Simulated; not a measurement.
## Pulling apart: 3-atom Au bridge, between Au (111) faces with pyramids

Aim: conductance and force as the electrodes are drawn apart.

The experiment to be reproduced. Chains of single gold atoms pulled in an STM with a force sensor at low temperature conduct close to 1 G0 and break at 1.5 ± 0.3 nN (Rubio-Bollinger et al., Phys. Rev. Lett. (2001), arXiv:cond-mat/0105277).

Method: DFT PBE, plane waves, PAW; relaxation of a junction, electrodes held but for their tips, in the first sound run; inputs show where later runs differ.

## 1. The structure

The cell holds 65 atoms: 65 Au. Its edges and angles: a = 8.825 Å, b = 8.825 Å, c = 31.869 Å, α = 90.0°, β = 90.0°, γ = 60.0°. Electrodes: Au (111) 3x3 face with a four-atom pyramid; the apex atoms were set 10.590 Å apart. Regions: lower lead, 31 atoms (31 Au); bridge, 3 atoms (3 Au); upper lead, 31 atoms (31 Au). The structure is stacked along c, and the current runs across the ab planes.

## 2. Relaxing the junction, displacement 0 Å

The bridge and the electrodes' tips relax, while 54 atoms stay at the lead's spacing, so that the ends still repeat as a lead.

File input.yaml:

```yaml
crystal:
  lattice:
    - [8.8246926292, 0.0, 0.0]
    - [4.4123463146, 7.6424079975, 0.0]
    - [0.0, 0.0, 31.8693764367]
  atoms:
    - { symbol: Au, position: [0.722222222, 0.722222222, 0.0] }
    - { symbol: Au, position: [0.722222222, 0.055555556, 0.0] }
    - { symbol: Au, position: [0.722222222, 0.388888889, 0.0] }
    - { symbol: Au, position: [0.055555556, 0.722222222, 0.0] }
    - { symbol: Au, position: [0.055555556, 0.055555556, 0.0] }
    - { symbol: Au, position: [0.055555556, 0.388888889, 0.0] }
    - { symbol: Au, position: [0.388888889, 0.722222222, 0.0] }
    - { symbol: Au, position: [0.388888889, 0.055555556, 0.0] }
    - { symbol: Au, position: [0.388888889, 0.388888889, 0.0] }
    - { symbol: Au, position: [0.833333333, 0.833333333, 0.075363166] }
    - { symbol: Au, position: [0.833333333, 0.166666667, 0.075363166] }
    - { symbol: Au, position: [0.833333333, 0.5, 0.075363166] }
    - { symbol: Au, position: [0.166666667, 0.833333333, 0.075363166] }
    - { symbol: Au, position: [0.166666667, 0.166666667, 0.075363166] }
    - { symbol: Au, position: [0.166666667, 0.5, 0.075363166] }
    - { symbol: Au, position: [0.5, 0.833333333, 0.075363166] }
    - { symbol: Au, position: [0.5, 0.166666667, 0.075363166] }
    - { symbol: Au, position: [0.5, 0.5, 0.075363166] }
    - { symbol: Au, position: [0.944444444, 0.944444444, 0.150726333] }
    - { symbol: Au, position: [0.944444444, 0.277777778, 0.150726333] }
    - { symbol: Au, position: [0.944444444, 0.611111111, 0.150726333] }
    - { symbol: Au, position: [0.277777778, 0.944444444, 0.150726333] }
    - { symbol: Au, position: [0.277777778, 0.277777778, 0.150726333] }
    - { symbol: Au, position: [0.277777778, 0.611111111, 0.150726333] }
    - { symbol: Au, position: [0.611111111, 0.944444444, 0.150726333] }
    - { symbol: Au, position: [0.611111111, 0.277777778, 0.150726333] }
    - { symbol: Au, position: [0.611111111, 0.611111111, 0.150726333] }
    - { symbol: Au, position: [0.388888889, 0.388888889, 0.226089499] }
    - { symbol: Au, position: [0.722222222, 0.388888889, 0.226089499] }
    - { symbol: Au, position: [0.388888889, 0.722222222, 0.226089499] }
    - { symbol: Au, position: [0.5, 0.5, 0.296177244] }
    - { symbol: Au, position: [0.511331839, 0.5, 0.37924783] }
    - { symbol: Au, position: [0.488668161, 0.5, 0.462318417] }
    - { symbol: Au, position: [0.511331839, 0.5, 0.545389003] }
    - { symbol: Au, position: [0.5, 0.5, 0.62845959] }
    - { symbol: Au, position: [0.611111111, 0.611111111, 0.698547334] }
    - { symbol: Au, position: [0.277777778, 0.611111111, 0.698547334] }
    - { symbol: Au, position: [0.611111111, 0.277777778, 0.698547334] }
    - { symbol: Au, position: [0.388888889, 0.388888889, 0.773910501] }
    - { symbol: Au, position: [0.388888889, 0.722222222, 0.773910501] }
    - { symbol: Au, position: [0.388888889, 0.055555556, 0.773910501] }
    - { symbol: Au, position: [0.722222222, 0.388888889, 0.773910501] }
    - { symbol: Au, position: [0.722222222, 0.722222222, 0.773910501] }
    - { symbol: Au, position: [0.722222222, 0.055555556, 0.773910501] }
    - { symbol: Au, position: [0.055555556, 0.388888889, 0.773910501] }
    - { symbol: Au, position: [0.055555556, 0.722222222, 0.773910501] }
    - { symbol: Au, position: [0.055555556, 0.055555556, 0.773910501] }
    - { symbol: Au, position: [0.5, 0.5, 0.849273667] }
    - { symbol: Au, position: [0.5, 0.833333333, 0.849273667] }
    - { symbol: Au, position: [0.5, 0.166666667, 0.849273667] }
    - { symbol: Au, position: [0.833333333, 0.5, 0.849273667] }
    - { symbol: Au, position: [0.833333333, 0.833333333, 0.849273667] }
    - { symbol: Au, position: [0.833333333, 0.166666667, 0.849273667] }
    - { symbol: Au, position: [0.166666667, 0.5, 0.849273667] }
    - { symbol: Au, position: [0.166666667, 0.833333333, 0.849273667] }
    - { symbol: Au, position: [0.166666667, 0.166666667, 0.849273667] }
    - { symbol: Au, position: [0.611111111, 0.611111111, 0.924636834] }
    - { symbol: Au, position: [0.611111111, 0.944444444, 0.924636834] }
    - { symbol: Au, position: [0.611111111, 0.277777778, 0.924636834] }
    - { symbol: Au, position: [0.944444444, 0.611111111, 0.924636834] }
    - { symbol: Au, position: [0.944444444, 0.944444444, 0.924636834] }
    - { symbol: Au, position: [0.944444444, 0.277777778, 0.924636834] }
    - { symbol: Au, position: [0.277777778, 0.611111111, 0.924636834] }
    - { symbol: Au, position: [0.277777778, 0.944444444, 0.924636834] }
    - { symbol: Au, position: [0.277777778, 0.277777778, 0.924636834] }
kpoints:
  mp_grid: { grid: [2, 2, 1] }
scf:
  occupations: { method: fermi_dirac, width: 0.1 }
hamiltonian:
  xc: pbe
relax:
  constraints:
    - { sites: [0, 1, 2, 3, 4, 5, 6, 7, 8, 9, 10, 11, 12, 13, 14, 15, 16, 17, 18, 19, 20, 21, 22, 23, 24, 25, 26, 38, 39, 40, 41, 42, 43, 44, 45, 46, 47, 48, 49, 50, 51, 52, 53, 54, 55, 56, 57, 58, 59, 60, 61, 62, 63, 64] }
  f_tol: 0.05
  max_steps: 45
```

Run with:

```console
$ dft run input.yaml --threads 16 --pin off --max-ram 61440MiB --backend cuda --events-out ev --progress --plain --runs-dir out --max-vram 78GiB
```

Numbers of over 12 decimals in the logs are rounded to 6 here.

Log:

```text
Engine: dft, aarch64-unknown-linux-gnu
Pseudopotentials: kind: paw
Pseudopotential: Au, paw, valence charge 19, recommended cutoff 420 eV (normal), Au.paw
Functional definition: PBE
  parameter kappa = 0.804
  parameter beta = 0.066725
  exchange = pbe_x(kappa = kappa, mu = beta*pi^2/3)
  correlation = pbe_c(beta = beta)
[...]
Crystal: 65 atoms, lattice volume = 2149.331 Å³
Basis set: ecut = 420 eV, 42029 PW (Γ), exchange–correlation on 120×120×432 points (8 copies of the dense FFT grid, shifted against one another)
Bands: 741, of which v1, the nominal top of the filled ones, is band 618 counted from 1 (617 counted from 0)
Symmetry: 2 space group operations
Space group: C2 (ITA 5), of the structure as read, at distance tolerance 1.3e-4 Å
k-points: 3 of 4
Non-local potential: Au, projectors of the file, l = 0: 3, l = 1: 2, l = 2: 2, l = 3: 1
PAW form: soft (Blöchl's): semilocal exchange-correlation on the pseudo side does not see the compensation charge
PAW one-centre angular grid: Au, 590 points (default); XC on 64 Gauss nodes
Initial density: superposition of atomic densities (neutral atoms: chi_scale 0, normalization atom), corrected by the library's trained network
Initial wavefunctions: pseudopotential atomic-orbital guess
[...]
Functional: x = pbe(κ = 0.804, μ = 0.219515), c = pbe(β = 0.066725)
SCF iter   1: F=—  HF=-854691.775548 eV  |F-HF|=—  |Δ(HF+E_count)|=         —  Δρ=5.27e-3  dr2=2.53e1  ethr=1.77e-3  ⟨swp⟩=6.0  Hψ=8444  notcnv=0  defer=149
preconditioner: auto → LDOS  [metal: Δε(μ)=0.050 eV  Ē_g=8.681 eV  σ=0.100 eV  W_gap=0.12  n_scr=576 (ndim 8)  ℏωp=21.4 eV  f_vac=0.407  D(μ)=37.60/eV (n_scr^D=228)  β→1.0]
SCF iter   2: F=—  HF=-854691.110264 eV  |F-HF|=—  |Δ(HF+E_count)|=   6.65e-1  Δρ=9.03e-3  dr2=1.10e1  ethr=1.77e-3  ⟨swp⟩=2.0  Hψ=2669  notcnv=0  defer=248
[...]
SCF iter  10: F=-854690.873400 eV  HF=-854690.873417 eV  |F-HF|=1.75e-5  |Δ(HF+E_count)|=   1.17e-5  Δρ=1.04e-5  dr2=1.79e-5  ethr=5.06e-9  ⟨swp⟩=3.0  Hψ=6371  notcnv=0
SCF 1 converged in 10 iterations: F = -854690.873400 eV  dr2 = 1.79e-5
  greatest PAW one-centre occupation: 1.000 electrons in one spin orbital (limit 2), on the Au atom at site 42 (counted from 0), in its partial waves of l = 0
relax step   1: F+E_penalty+E_count = -854690.87339981 eV  Δ(F+E_penalty+E_count) = +0.000e0 eV  max|allowed force component| = 5.774e-1 eV/Å  Δτ_max = 0.0000 Å  (10 SCF iters, dr2 threshold 6.25e-5 eV, accepted)
[...]
iter 1 solved again at ethr=6.38e-5 eV; its pass at ethr=3.10e-3 eV (dr2=7.88e-1 eV) is discarded
SCF iter   1: F=—  HF=-854691.234486 eV  |F-HF|=—  |Δ(HF+E_count)|=         —  Δρ=4.37e-3  dr2=5.79e-1  ethr=6.38e-5  ⟨swp⟩=2.0  Hψ=8152  notcnv=0  defer=263
preconditioner: auto → LDOS  [metal: Δε(μ)=0.056 eV  Ē_g=8.889 eV  σ=0.100 eV  W_gap=0.14  n_scr=576 (ndim 8)  ℏωp=21.4 eV  f_vac=0.413  D(μ)=31.15/eV (n_scr^D=148)  β→1.0]
SCF iter   2: F=—  HF=-854691.216868 eV  |F-HF|=—  |Δ(HF+E_count)|=   1.76e-2  Δρ=2.81e-3  dr2=2.74e-1  ethr=4.69e-5  ⟨swp⟩=2.0  Hψ=3745  notcnv=0  defer=263
[...]
SCF iter   6: F=-854691.160227 eV  HF=-854691.160232 eV  |F-HF|=4.69e-6  |Δ(HF+E_count)|=   3.22e-6  Δρ=1.30e-5  dr2=7.90e-6  ethr=1.69e-9  ⟨swp⟩=4.3  Hψ=7035  notcnv=0
SCF 2 converged in 6 iterations: F = -854691.160227 eV  dr2 = 7.90e-6
relax step   2: F+E_penalty+E_count = -854691.16022733 eV  Δ(F+E_penalty+E_count) = -2.868e-1 eV  max|allowed force component| = 3.596e-1 eV/Å  Δτ_max = 0.1908 Å  (6 SCF iters, dr2 threshold 2.08e-5 eV, accepted)
[...]
SCF iter   1: F=—  HF=-854691.258620 eV  |F-HF|=—  |Δ(HF+E_count)|=         —  Δρ=2.53e-3  dr2=1.67e-1  ethr=1.64e-4  ⟨swp⟩=5.0  Hψ=4737  notcnv=0  defer=262
[...]
SCF iter   6: F=-854691.228049 eV  HF=-854691.228049 eV  |F-HF|=3.10e-7  |Δ(HF+E_count)|=   5.99e-6  Δρ=7.62e-6  dr2=1.63e-6  ethr=6.55e-10  ⟨swp⟩=5.0  Hψ=6827  notcnv=0
SCF 3 converged in 6 iterations: F = -854691.228049 eV  dr2 = 1.63e-6
relax step   3: F+E_penalty+E_count = -854691.22804907 eV  Δ(F+E_penalty+E_count) = -6.782e-2 eV  max|allowed force component| = 7.780e-2 eV/Å  Δτ_max = 0.2000 Å  (6 SCF iters, dr2 threshold 8.08e-6 eV, accepted)
[...]
SCF 4 converged in 7 iterations: F = -854691.233541 eV  dr2 = 3.44e-8
relax step   4: F+E_penalty+E_count = -854691.23354120 eV  Δ(F+E_penalty+E_count) = -5.492e-3 eV  max|allowed force component| = 1.915e-2 eV/Å  Δτ_max = 0.1239 Å  (7 SCF iters, accepted)
SCF converged after 7 iterations
[...]
- { symbol: Au, position: [0.055556, 0.055555556, -1.9999999231532164e-10] }
    - { symbol: Au, position: [0.055556, 0.388889, -1.9999999231532164e-10] }
    - { symbol: Au, position: [0.388889, 0.722222, -1.9999999231532164e-10] }
    - { symbol: Au, position: [0.388889, 0.055555556, -1.9999999231532164e-10] }
    - { symbol: Au, position: [0.388888889, 0.388889, -1.9999999231532164e-10] }
    - { symbol: Au, position: [0.833333, 0.833333, 0.075363] }
    - { symbol: Au, position: [0.833333, 0.166667, 0.075363] }
    - { symbol: Au, position: [0.833333, 0.5, 0.075363] }
    - { symbol: Au, position: [0.166666667, 0.833333, 0.075363] }
    - { symbol: Au, position: [0.166667, 0.166667, 0.075363] }
    - { symbol: Au, position: [0.166666667, 0.5, 0.075363] }
    - { symbol: Au, position: [0.500000, 0.833333, 0.075363] }
    - { symbol: Au, position: [0.5, 0.166667, 0.075363] }
    - { symbol: Au, position: [0.5, 0.5, 0.075363] }
    - { symbol: Au, position: [0.9444444445, 0.944444, 0.150726] }
    - { symbol: Au, position: [0.944444, 0.277778, 0.150726] }
    - { symbol: Au, position: [0.9444444445, 0.611111, 0.150726] }
    - { symbol: Au, position: [0.277778, 0.944444, 0.150726] }
    - { symbol: Au, position: [0.277777778, 0.277778, 0.150726] }
    - { symbol: Au, position: [0.277777778, 0.611111, 0.150726] }
    - { symbol: Au, position: [0.611111, 0.944444, 0.150726] }
    - { symbol: Au, position: [0.611111111, 0.277778, 0.150726] }
    - { symbol: Au, position: [0.611111111, 0.611111, 0.150726] }
    - { symbol: Au, position: [0.390879, 0.390895, 0.221716] }
    - { symbol: Au, position: [0.718003, 0.390927, 0.221789] }
    - { symbol: Au, position: [0.390818, 0.718169, 0.221748] }
    - { symbol: Au, position: [0.501067, 0.500334, 0.292698] }
    - { symbol: Au, position: [0.523214, 0.499786, 0.377725] }
    - { symbol: Au, position: [0.474005, 0.5, 0.462318] }
    - { symbol: Au, position: [0.523000, 0.500214, 0.546912] }
    - { symbol: Au, position: [0.501400, 0.499666, 0.631939] }
    - { symbol: Au, position: [0.608930, 0.609073, 0.702848] }
    - { symbol: Au, position: [0.281774, 0.609105, 0.702921] }
    - { symbol: Au, position: [0.608987, 0.281831, 0.702888] }
    - { symbol: Au, position: [0.388888889, 0.388889, 0.773911] }
    - { symbol: Au, position: [0.388889, 0.722222, 0.773911] }
    - { symbol: Au, position: [0.388889, 0.055555556, 0.773911] }
    - { symbol: Au, position: [0.722222, 0.388889, 0.773911] }
    - { symbol: Au, position: [0.722222, 0.722222, 0.773911] }
    - { symbol: Au, position: [0.722222, 0.055555556, 0.773911] }
[...]
- { symbol: Au, position: [0.166666667, 0.5, 0.849274] }
    - { symbol: Au, position: [0.166666667, 0.833333, 0.849274] }
    - { symbol: Au, position: [0.166667, 0.166667, 0.849274] }
    - { symbol: Au, position: [0.611111111, 0.611111, 0.9246368338] }
    - { symbol: Au, position: [0.611111, 0.944444, 0.9246368338] }
    - { symbol: Au, position: [0.611111111, 0.277778, 0.9246368338] }
    - { symbol: Au, position: [0.9444444445, 0.611111, 0.9246368338] }
    - { symbol: Au, position: [0.9444444445, 0.944444, 0.9246368338] }
    - { symbol: Au, position: [0.944444, 0.277778, 0.9246368338] }
    - { symbol: Au, position: [0.277777778, 0.611111, 0.9246368338] }
    - { symbol: Au, position: [0.277778, 0.944444, 0.9246368338] }
    - { symbol: Au, position: [0.277777778, 0.277778, 0.9246368338] }
```

Run time: 6.7 s. Hardware: 1 × NVIDIA GB200 with 16 threads of Arm Neoverse V2, shared host; peak memory 1.6 GiB.

The steps of the relaxation:

| step | energy less that of the first step (eV) | largest force component (eV/Å) |
| --- | --- | --- |
| 1 | 0.0000 | 0.5774 |
| 2 | -0.2868 | 0.3596 |
| 3 | -0.3546 | 0.0778 |
| 4 | -0.3601 | 0.0192 |

The run keeps the 2 symmetry operations that it works with, so distortions that break them were not tested.

The atoms that moved most (Å):

| atom | dx | dy | dz | length |
| --- | --- | --- | --- | --- |
| Au37 | 0.026 | -0.015 | 0.139 | 0.143 |
| Au28 | 0.026 | 0.015 | -0.139 | 0.143 |
| Au38 | -0.001 | 0.031 | 0.138 | 0.142 |
| Au30 | -0.001 | -0.031 | -0.138 | 0.142 |
| Au36 | -0.028 | -0.016 | 0.137 | 0.141 |
| Au29 | -0.028 | 0.016 | -0.137 | 0.141 |
| Au33 | -0.129 | 0.000 | 0.000 | 0.129 |
| Au34 | 0.104 | 0.002 | 0.049 | 0.115 |

This step gave:

| Item | Value |
| --- | --- |
| energy at zero smearing | -854690.7202 eV |

The largest force component on a free atom ends at 0.019 eV/Å, under the limit of 0.05. The apex atoms end 10.81 Å apart, and their nearest bridge atoms lie at 2.72 Å (Au–Au) and 2.72 Å (Au–Au).

(Continued in part 2 of 7.)

[Logs are printed without paths, hosts, clocks, repeated set-up lines and the standing remarks that a program may print on its own settings, such as how far it seeks lower states.]

[Hosts, paths, dates, database ids (printed as entryN), source tags and the programs' standing remarks are cut or masked in the printed files.]
